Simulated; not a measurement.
## Sb2Ru (Pnnm): the gap up the ladder of methods

Aim: the gap of Sb2Ru (Pnnm) at several levels of theory on one structure, with the time that each takes.

Method: density functionals, hybrids and G0W0, plane waves, PAW.

**What was measured.**

- Gap 0.29 eV: transport gap from activated resistivity above 250 K, current along c; electrical resistivity, Arrhenius fit; bulk crystal (single crystal grown by self-flux) (“Huge Thermoelectric Power Factor: FeSb2 versus FeAs2 and RuSb2”, 2009, arxiv:0910.0784).

### Step 1. Set-up

The structure is orthorhombic, space group Pnnm (No. 58). The conventional cell has a = 5.951 Å, b = 6.674 Å, c = 3.179 Å, α = 90.00°, β = 90.00°, γ = 90.00°. Nearest to Sb lie 3 Ru at 2.63 to 2.65 Å and 1 Sb at 2.86 Å. Ru has 6 Sb at 2.63 to 2.65 Å nearest. Farther neighbours are not listed.

The cell and positions come from the Crystallography Open Database and are kept as given unless a step says otherwise. Spin-orbit coupling is left out unless a step names it.

The logs state that the PAW files were generated under PBE.

### Step 2. r2SCAN on the 4×4×8 mesh

Levels along a band path and on the mesh show where this functional puts the band edges.

This step: DFT, r2SCAN, plane waves, PAW; PAW set soft_1.

Contents of input.yaml:

```yaml
crystal:
  lattice:
    - [5.9514, 0.0, 0.0]
    - [0.0, 6.6743, 0.0]
    - [0.0, 0.0, 3.179]
  atoms:
    - { symbol: Sb, position: [0.1812, 0.359, 0.0] }
    - { symbol: Sb, position: [0.8188, 0.641, 0.0] }
    - { symbol: Sb, position: [0.6812, 0.141, 0.5] }
    - { symbol: Sb, position: [0.3188, 0.859, 0.5] }
    - { symbol: Ru, position: [0.0, 0.0, 0.0] }
    - { symbol: Ru, position: [0.5, 0.5, 0.5] }
kpoints:
  mp_grid: { grid: [4, 4, 8] }
  band_path:
    path:
      - [[0.0, 0.0, 0.0], [0.5, 0.0, 0.0], [0.5, 0.5, 0.0], [0.0, 0.5, 0.0], [0.0, 0.0, 0.0], [0.0, 0.0, 0.5], [0.5, 0.0, 0.5], [0.5, 0.5, 0.5], [0.0, 0.5, 0.5], [0.0, 0.0, 0.5]]
      - [[0.5, 0.0, 0.0], [0.5, 0.0, 0.5]]
      - [[0.0, 0.5, 0.0], [0.0, 0.5, 0.5]]
      - [[0.5, 0.5, 0.0], [0.5, 0.5, 0.5]]
    npoints: 10
hamiltonian:
  xc: r2scan
  pseudopotentials: { kind: paw, paw: { folder: soft_1 } }
scf:
  occupations: { method: fermi_dirac, width: 0.02 }
  n_extra_bands: 6
output:
  eigenvalues: true
  write_density: true
  write_potential: true
  elf: true
  volumetric_format: npy
```

Run with:

```console
dft run input.yaml --threads 4 --pin off --max-ram 138240MiB --backend cuda --events-out ev --progress --plain --runs-dir out --devices 1 --max-vram 26GiB
```

Numbers of over 12 decimals in the logs are rounded to 6 here.

The program printed:

```text
scf.n_extra_bands = 6 over 46 filled bands (N_el = 92.0): the run solves 52 bands
GPUs: using 1 of 1 available (devices: 1).
Engine: dft, x86_64-unknown-linux-gnu
Pseudopotentials: kind: paw
Pseudopotential: Sb, paw, valence charge 15, recommended cutoff 500 eV (meta_gga), soft_1/Sb.paw
Pseudopotential: Ru, paw, valence charge 16, recommended cutoff 500 eV (meta_gga), soft_1/Ru.paw
Functional definition: r2SCAN
  parameter k0 = 0.174
  parameter k1 = 0.065
  parameter a1 = 4.9479
  exchange = r2scan_x(k0 = k0, k1 = k1, a1 = a1)
  correlation = r2scan_c
device memory: the entry about to start is reckoned to put 5.4 GiB on a device that reports 44.5 GiB free (of which the cap on the GPU budget leaves the run 26.0 GiB)
GPU FFT provider: cuFFT
GPU libraries: cuBLAS 13.8.2, cuFFT 12.4.0, cuSOLVER 12.3.4
Crystal: 6 atoms, lattice volume = 126.274 Å³
Basis set: ecut = 500 eV, 3203 PW (Γ), exchange–correlation on 180×200×96 points (64 copies of the dense FFT grid, shifted against one another)
Bands: 52, of which v1, the nominal top of the filled ones, is band 46 counted from 1 (45 counted from 0)
Symmetry: 8 space group operations
Space group: Pnnm (ITA 58), of the structure as read, at distance tolerance 5.0e-5 Å
k-points: 45 of 128
Non-local potential: Sb, projectors of the file, l = 0: 2, l = 1: 2, l = 2: 2, l = 3: 1
Non-local potential: Ru, projectors of the file, l = 0: 3, l = 1: 2, l = 2: 2, l = 3: 1
PAW form: soft (Blöchl's): semilocal exchange-correlation on the pseudo side does not see the compensation charge
PAW frozen core: Sb, regenerated for the run's functional (the file was generated under x = pbe(κ = 0.804, μ = 0.219515), c = pbe(β = 0.066725))
PAW frozen core: Ru, regenerated for the run's functional (the file was generated under x = pbe(κ = 0.804, μ = 0.219515), c = pbe(β = 0.066725))
PAW one-centre angular grid: Sb, 590 points (default); XC on 160 Gauss nodes
PAW one-centre angular grid: Ru, 590 points (default); XC on 160 Gauss nodes
Initial density: superposition of atomic densities (chi_scale 0.1, normalization cell, long waves kept (reshape's long-wave potential 0.00 eV rms))
Initial wavefunctions: pseudopotential atomic-orbital guess
GPU buffer pool allocated for 54000 grid points (all kernels)
GPU transforms: local potential and band sums: pruned to the plane-wave sphere, on 45×50×24
Functional: x = r2scan, c = r2scan; τ floored in thin density (d = 2e-4 eV/Å³)
SCF iter   1: F=—  HF=-37780.345693 eV  |F-HF|=—  |Δ(HF+E_count)|=         —  Δρ=6.28e-2  dr2=4.45e0  dr2_τ=1.49e-1  ethr=3.10e-3  ⟨swp⟩=7.1  Hψ=9105  notcnv=0
preconditioner: auto → Resta (q_TF=auto, 2.588 Å⁻¹)  ε∞=9.2  [insulator: Δε(μ)=0.432 eV  Ē_g=6.927 eV  σ=0.020 eV  W_gap=1.00  n_scr=38 (ndim 8)  ℏωp=19.8 eV  f_vac=0.000  D(μ)=0.00/eV (n_scr^D=0)  ε∞_Penn≈9.2]
SCF iter   2: F=—  HF=-37779.986101 eV  |F-HF|=—  |Δ(HF+E_count)|=   3.60e-1  Δρ=2.66e-2  dr2=1.25e0  dr2_τ=2.16e-1  ethr=3.10e-3  ⟨swp⟩=2.2  Hψ=4983  notcnv=0  defer=67
preconditioner: auto → Kerker (q_TF=auto, 2.588 Å⁻¹)  [metal: Δε(μ)=0.029 eV  Ē_g=6.846 eV  σ=0.020 eV  W_gap=0.35  n_scr=38 (ndim 8)  ℏωp=19.8 eV  f_vac=0.000  D(μ)=0.75/eV (n_scr^D=2)]
SCF iter   3: F=—  HF=-37779.936600 eV  |F-HF|=—  |Δ(HF+E_count)|=   4.95e-2  Δρ=1.80e-2  dr2=4.16e-1  dr2_τ=8.17e-3  ethr=1.36e-3  ⟨swp⟩=2.1  Hψ=2851  notcnv=0  defer=44
SCF iter   4: F=—  HF=-37779.961185 eV  |F-HF|=—  |Δ(HF+E_count)|=   2.46e-2  Δρ=3.05e-3  dr2=1.57e-2  dr2_τ=4.00e-4  ethr=4.52e-4  ⟨swp⟩=2.9  Hψ=3739  notcnv=0
SCF iter   5: F=—  HF=-37779.965776 eV  |F-HF|=—  |Δ(HF+E_count)|=   4.59e-3  Δρ=1.06e-3  dr2=1.89e-3  dr2_τ=8.69e-5  ethr=1.70e-5  ⟨swp⟩=2.5  Hψ=3466  notcnv=0
SCF iter   6: F=—  HF=-37779.966360 eV  |F-HF|=—  |Δ(HF+E_count)|=   5.84e-4  Δρ=3.62e-4  dr2=2.82e-4  dr2_τ=8.37e-6  ethr=2.06e-6  ⟨swp⟩=2.8  Hψ=4360  notcnv=0
SCF iter   7: F=—  HF=-37779.965962 eV  |F-HF|=—  |Δ(HF+E_count)|=   3.98e-4  Δρ=8.44e-5  dr2=1.19e-5  dr2_τ=6.11e-7  ethr=3.07e-7  ⟨swp⟩=2.0  Hψ=3141  notcnv=0
SCF iter   8: F=—  HF=-37779.966147 eV  |F-HF|=—  |Δ(HF+E_count)|=   1.85e-4  Δρ=3.36e-5  dr2=1.64e-6  dr2_τ=7.81e-8  ethr=1.30e-8  ⟨swp⟩=2.0  Hψ=3982  notcnv=0
SCF iter   9: F=—  HF=-37779.966147 eV  |F-HF|=—  |Δ(HF+E_count)|=   5.02e-7  Δρ=9.31e-6  dr2=1.24e-7  dr2_τ=9.51e-9  ethr=1.78e-9  ⟨swp⟩=2.0  Hψ=3270  notcnv=0
SCF iter  10: F=-37779.966147 eV  HF=-37779.966147 eV  |F-HF|=1.29e-9  |Δ(HF+E_count)|=   5.13e-8  Δρ=3.47e-6  dr2=1.70e-8  dr2_τ=3.77e-10  ethr=1.09e-10  ⟨swp⟩=3.1  Hψ=5306  notcnv=0
SCF 1 converged in 10 iterations: F = -37779.966147 eV  dr2 = 1.70e-8
[...]
device memory: the entry about to start is reckoned to put 10.3 GiB on a device that reports 44.5 GiB free (of which the cap on the GPU budget leaves the run 26.0 GiB)
NSCF: frozen V_eff on 124 k-points, pencils in batches of 32, up to order 232
SCF converged after 10 iterations
Free energy (F): -37779.966147 eV
Harris-Foulkes:  -37779.966147 eV  (|F-HF|=1.29e-9)
Internal energy: -37779.966072 eV  (E = F + TS)
E sigma→0 (E₀):  -37779.966110 eV
Entropy (-TS):   -0.000075 eV (-0.013 meV/atom)
Fermi energy:    14.765732 eV
--- Per-component energies (eV) ---
  E_band       = -802.300831
  E_kinetic    = 1580.240773
  E_local      = -8995.357259  (includes V_loc(G=0)·N_el)
  E_nonlocal   = 2395.470629
  E_hartree    = 3552.985393
  E_xc         = -692.188107
  E_vxc        = -863.437304  (∫ρ·V_xc dr)
  E_paw        = -25317.080931  (= ΣΔE_a)
  E_vpaw       = -2082.291559  (= ΣTr[D̂ρ^β])
  E_aug_tail   = 0.001414  (compensation charges beyond the density's cutoff)
  E_vtau       = 57.096089  (kinetic-family band-sum trace: ∫τ·v_τ [+ j·A + Jᵃ·Aᵃ] dr)
  E_ewald      = -10305.440306
  E_core_change = 1.402323  (= ΣΔE_core)
  E_smearing   = -0.000075  (= −TS)
  E_closure    = 0.000000  (closes the sum)
  Σ components = -37779.966147   (vs F -37779.966147, Δ=0.00e0)
--- Band table (eV; the first three rows and the last of 45) ---
  k-point 0: bands = [... 42 lower, 13.4153, 13.8880, 13.9249, 13.9548, 16.6345, 17.2637, 18.4519, 18.9138, ... 2 higher]
  k-point 1: bands = [... 42 lower, 13.3726, 13.6171, 13.7595, 13.9100, 15.8465, 16.7071, 17.8801, 18.3885, ... 2 higher]
  k-point 2: bands = [... 42 lower, 13.1605, 13.5643, 13.5738, 13.7957, 14.8559, 15.9359, 16.6297, 17.2828, ... 2 higher]
  k-point 44: bands = [... 42 lower, 12.9966, 12.9966, 14.6755, 14.6755, 15.4888, 15.4888, 17.3019, 17.3019, ... 2 higher]
```

The job ended after 7.4 s (1 × NVIDIA H100 80GB HBM3 (shared by 3 runs) with 4 threads of AMD EPYC 7R13 (Zen 3), shared host; peak memory 1.3 GiB; 9.1 s of CPU time).

In the SCF lines HF is the Harris–Foulkes energy and dr2 the Hartree energy of the density residual, in eV; the loop may stop once dr2 is under the threshold and the program's other checks hold. Hψ counts applications of the Hamiltonian.

Numbers from this step:

| Quantity | Value |
| --- | --- |
| filled bands | 46 |
| gap | 0.1717 eV |
| valence top at | R |
| conduction bottom at | k = (0.000, 0.000, 0.300) |
| least direct gap | 0.6532 eV |

Over mesh and path the gap is 0.172 eV, from k = (0.500, 0.500, 0.500) to k = (0.000, 0.000, 0.300). The least direct gap found is 0.653 eV, at k = (0.000, 0.250, 0.250).

### Step 3. r2SCAN+SOC on the 4×4×8 mesh

This run has two-component orbitals with spin-orbit coupling.

This step: DFT, r2SCAN with spin-orbit coupling, plane waves, PAW; PAW set soft_1.

Contents of input.yaml:

```yaml
crystal:
  lattice:
    - [5.9514, 0.0, 0.0]
    - [0.0, 6.6743, 0.0]
    - [0.0, 0.0, 3.179]
  atoms:
    - { symbol: Sb, position: [0.1812, 0.359, 0.0] }
    - { symbol: Sb, position: [0.8188, 0.641, 0.0] }
    - { symbol: Sb, position: [0.6812, 0.141, 0.5] }
    - { symbol: Sb, position: [0.3188, 0.859, 0.5] }
    - { symbol: Ru, position: [0.0, 0.0, 0.0] }
    - { symbol: Ru, position: [0.5, 0.5, 0.5] }
kpoints:
  mp_grid: { grid: [4, 4, 8] }
  band_path:
    path:
      - [0.0, 0.0, 0.0]
      - [0.5, 0.0, 0.0]
      - [0.5, 0.5, 0.0]
      - [0.0, 0.5, 0.0]
      - [0.0, 0.0, 0.5]
      - [0.5, 0.0, 0.5]
      - [0.5, 0.5, 0.5]
      - [0.0, 0.5, 0.5]
      - [0.0, 0.0, 0.3]
      - [0.0, 0.25, 0.25]
    npoints: 1
hamiltonian:
  xc: r2scan
  pseudopotentials: { kind: paw_fr, paw: { folder: soft_1 } }
scf:
  occupations: { method: fermi_dirac, width: 0.02 }
  n_extra_bands: 12
magnetization:
  noncollinear: true
  spin_orbit: true
output:
  eigenvalues: true
```

The program printed:

```text
[...]
GPUs: using 1 of 1 available (devices: 1).
[...]
non-collinear run that drives no moment, with spin-orbit: no starting moment large enough to seed its density (crystal.atoms[].spin), no starting occupations that ask for one, no magnetisation constraint and no magnetic field, so the semilocal B_xc is pinned to zero
[...]
GPU FFT provider: cuFFT
GPU libraries: cuBLAS 13.8.2, cuFFT 12.4.0, cuSOLVER 12.3.4
Crystal: 6 atoms, lattice volume = 126.274 Å³
Basis set: ecut = 500 eV, 3203 PW (Γ), exchange–correlation on 180×200×96 points (64 copies of the dense FFT grid, shifted against one another)
Bands: 104, of which v1, the nominal top of the filled ones, is band 92 counted from 1 (91 counted from 0)
Symmetry: 8 space group operations + 8 with time reversal
[...]
k-points: 45 of 128
Projection manifold: j_resolved (fully-relativistic pseudo-atomic orbitals)
[...]
site 2: m = (+0.0000, +0.0000, +0.0000) μB, |m| = 0.0000 μB  (R = 1.08 Å)
  site 3: m = (+0.0000, +0.0000, +0.0000) μB, |m| = 0.0000 μB  (R = 1.08 Å)
  site 4: m = (+0.0000, +0.0000, +0.0000) μB, |m| = 0.0000 μB  (R = 1.08 Å)
  site 5: m = (+0.0000, +0.0000, +0.0000) μB, |m| = 0.0000 μB  (R = 1.08 Å)
Free energy (F): -37723.770952 eV
[...]
Internal energy: -37723.770909 eV  (E = F + TS)
E sigma→0 (E₀):  -37723.770931 eV
Entropy (-TS):   -0.000043 eV (-0.007 meV/atom)
Fermi energy:    14.758555 eV
[...]
--- Band table (eV; the first three rows and the last of 45) ---
  k-point 0: bands = [... 88 lower, 13.8984, 13.8984, 14.0216, 14.0216, 16.6341, 16.6341, 17.2485, 17.2485, ... 8 higher]
  k-point 1: bands = [... 88 lower, 13.7531, 13.7531, 13.9462, 13.9462, 15.8453, 15.8453, 16.7034, 16.7034, ... 8 higher]
  k-point 2: bands = [... 88 lower, 13.5803, 13.5803, 13.8180, 13.8180, 14.8624, 14.8624, 15.9073, 15.9073, ... 8 higher]
  k-point 44: bands = [... 88 lower, 14.6547, 14.6547, 14.6547, 14.6547, 15.4989, 15.4989, 15.4989, 15.4989, ... 8 higher]
[key lines of the parts left out:]
SCF converged after 9 iterations
Magnetization: |M| = 0.0000 μB,  M = (+0.0000, +0.0000, +0.0000) μB
```

Elapsed: 16 s, on 1 × NVIDIA H100 80GB HBM3 (shared by 3 runs) with 4 threads; peak memory 1.3 GiB; 23 s of CPU time.

Numbers from this step:

```yaml
gap: 0.1974 eV
valence_top_at: R
conduction_bottom_at: k = (0.000, 0.000, 0.300)
least_direct_gap: 0.6652 eV
```

Over mesh and listed points the gap is 0.197 eV, from k = (0.500, 0.500, 0.500) to k = (0.000, 0.000, 0.300). The least direct gap found is 0.665 eV, at k = (0.000, 0.250, 0.250). r2SCAN+SOC against r2SCAN: 0.197 − 0.172 = +0.025 eV, with the same mesh, set of files (read in its fully relativistic form for the spin-orbit run) and cutoff, and both edges at the same k points. The spin-orbit run sees mesh and listed points alone, so its gap is an upper bound: the coupling can move an edge off these points, and the change over the zone, its sign included where it is small, is not known.

### Step 4. HSE06 on the 4×2×4 mesh

HSE06 mixes in a quarter of exact exchange at short range.

This step: DFT, HSE06, plane waves, PAW; PAW set soft_1.

input.yaml, the sections that differ from step 3:

```yaml
kpoints:
  mp_grid: { grid: [4, 2, 4] }
  band_path:
    path:
      - [0.0, 0.0, 0.0]
      - [0.5, 0.0, 0.0]
      - [0.5, 0.5, 0.0]
      - [0.0, 0.5, 0.0]
      - [0.0, 0.0, 0.5]
      - [0.5, 0.0, 0.5]
      - [0.5, 0.5, 0.5]
      - [0.0, 0.5, 0.5]
      - [0.0, 0.0, 0.3]
      - [0.0, 0.25, 0.25]
    npoints: 1
hamiltonian:
  xc: hse06
  pseudopotentials: { kind: paw, paw: { folder: soft_1 } }
scf:
  occupations: { method: fixed }
  n_extra_bands: 6
# crystal, output: as in step 3
# magnetization: removed
```

The program printed:

```text
[...]
GPUs: using 1 of 1 available (devices: 1).
[...]
davidson cushion auto → on  (no smearing: the cushion is to keep the highest requested band from converging to the state above it; pin scf.eigensolver.cushion to override)
[...]
GPU FFT provider: cuFFT
GPU libraries: cuBLAS 13.8.2, cuFFT 12.4.0, cuSOLVER 12.3.4
Crystal: 6 atoms, lattice volume = 126.274 Å³
Basis set: ecut = 420 eV, 2471 PW (Γ)
[...]
Fermi energy:    14.434628 eV
[...]
--- Band table (eV; the first three rows and the last of 18) ---
  k-point 0: bands = [... 42 lower, 12.9552, 13.1363, 13.1650, 13.4473, 16.7438, 17.4687, 18.6350, 19.1710, ... 2 higher]
  k-point 1: bands = [... 42 lower, 12.5684, 13.2039, 13.2191, 13.3176, 14.9209, 16.0618, 16.7518, 17.3627, ... 2 higher]
  k-point 2: bands = [... 42 lower, 12.6986, 12.6986, 13.4295, 13.4295, 15.6102, 15.6102, 17.1320, 17.1320, ... 2 higher]
  k-point 17: bands = [... 42 lower, 12.3217, 12.3217, 14.4346, 14.4346, 15.7407, 15.7407, 17.4771, 17.4771, ... 2 higher]
[key lines of the parts left out:]
Free energy (F): -37718.444240 eV
```

Run time: 20 s. Hardware: 1 × NVIDIA H100 80GB HBM3 (shared by 3 runs) with 4 threads; peak memory 1.5 GiB.

This step gave:

```yaml
gap: 0.4863 eV
valence_top_at: R
conduction_bottom_at: k = (0.000, 0.000, 0.250)
least_direct_gap: 0.9438 eV
exact_exchange_fraction: 0.25
```

Over mesh and listed points the gap is 0.486 eV, from k = (0.500, 0.500, 0.500) to k = (0.000, 0.000, 0.250). The least direct gap found is 0.944 eV, at k = (0.000, 0.250, 0.250). HSE06 against r2SCAN: 0.486 − 0.172 = +0.314 eV. The runs also differ in mesh (4×4×8 and 4×2×4), plane-wave cutoff (500 eV and 420 eV) and occupations, and the conduction bottom lies at another k point, so how much of this comes from the functional alone is not known. The program's warnings for this run: metallic iterate; metallic semilocal start.

### Step 5. HSE06+SOC on the 4×2×4 mesh

This step: DFT, HSE06 with spin-orbit coupling, plane waves, PAW; PAW set soft_1.

Changes to input.yaml since step 4:

```diff
@@ -29,7 +29,14 @@
   xc: hse06
-  pseudopotentials: { kind: paw, paw: { folder: soft_1 } }
+  pseudopotentials: { kind: paw_fr, paw: { folder: soft_1 } }
 scf:
-  occupations: { method: fixed }
-  n_extra_bands: 6
+  occupations: { method: fermi_dirac, width: 0.02 }
+  n_extra_bands: 12
+magnetization:
+  noncollinear: true
+  spin_orbit: true
 output:
   eigenvalues: true
+  write_density: true
+  write_potential: true
+  elf: true
+  volumetric_format: npy
```

The program printed:

```text
[...]
GPUs: using 1 of 1 available (devices: 1).
[...]
GPU FFT provider: cuFFT
GPU libraries: cuBLAS 13.8.2, cuFFT 12.4.0, cuSOLVER 12.3.4
Crystal: 6 atoms, lattice volume = 126.274 Å³
Basis set: ecut = 420 eV, 2471 PW (Γ)
Bands: 104, of which v1, the nominal top of the filled ones, is band 92 counted from 1 (91 counted from 0)
Symmetry: 8 space group operations + 8 with time reversal
[...]
--- Band table (eV; the first three rows and the last of 18) ---
  k-point 0: bands = [... 88 lower, 13.2098, 13.2098, 13.5013, 13.5013, 16.7486, 16.7486, 17.4535, 17.4535, ... 8 higher]
  k-point 1: bands = [... 88 lower, 13.2240, 13.2240, 13.3652, 13.3652, 14.9328, 14.9328, 16.0277, 16.0277, ... 8 higher]
  k-point 2: bands = [... 88 lower, 13.4525, 13.4525, 13.4525, 13.4525, 15.6018, 15.6018, 15.6018, 15.6018, ... 8 higher]
  k-point 17: bands = [... 88 lower, 14.4145, 14.4145, 14.4145, 14.4145, 15.7527, 15.7527, 15.7527, 15.7527, ... 8 higher]
[key lines of the parts left out:]
Magnetization: |M| = 0.0000 μB,  M = (+0.0000, +0.0000, +0.0000) μB
Free energy (F): -37708.173377 eV
Fermi energy:    14.673631 eV
```

Elapsed: 75 s, on 1 × NVIDIA H100 80GB HBM3 (shared by 3 runs) with 4 threads; peak memory 2.4 GiB.

This step gave:

```
gap                     : 0.5182 eV
valence top at          : R
conduction bottom at    : k = (0.000, 0.000, 0.250)
least direct gap        : 0.9563 eV
exact-exchange fraction : 0.25
```

Over mesh and listed points the gap is 0.518 eV, from k = (0.500, 0.500, 0.500) to k = (0.000, 0.000, 0.250). The least direct gap found is 0.956 eV, at k = (0.000, 0.250, 0.250). HSE06+SOC against HSE06: 0.518 − 0.486 = +0.032 eV, with the same mesh, set of files (read in its fully relativistic form for the spin-orbit run) and cutoff, and both edges at the same k points. The spin-orbit run sees mesh and listed points alone, so its gap is an upper bound: the coupling can move an edge off these points, and the change over the zone, its sign included where it is small, is not known.

(Continued in part 2 of 2.)

[Paths, hosts, dates, memory and timing lines, banners, echoed tables and standing remarks are left out of the program output.]

[Logs are printed without paths, hosts, clocks, repeated set-up lines and the standing remarks that a program may print on its own settings, such as how far it seeks lower states.]

[Runs of the session that timed out or met a known fault of the program may be left out.]

[Cells called generated may have been cut or substituted from an entry of the Crystallography Open Database or the Materials Project.]

[Hosts, paths, dates, database ids (printed as entryN), source tags and the programs' standing remarks are cut or masked in the printed files.]

[Where an RPA ε∞ is given, it is that of the G0W0 mesh and is not shown converged in it. Names of k-points follow the symmetry that the program found, which can be lower than the space group named. Band edges on a path are those of the sampled points; other points can move an edge, and change direct to indirect where valleys lie close.]

[Hybrid gaps are those of their k-mesh and are not shown converged in it.]
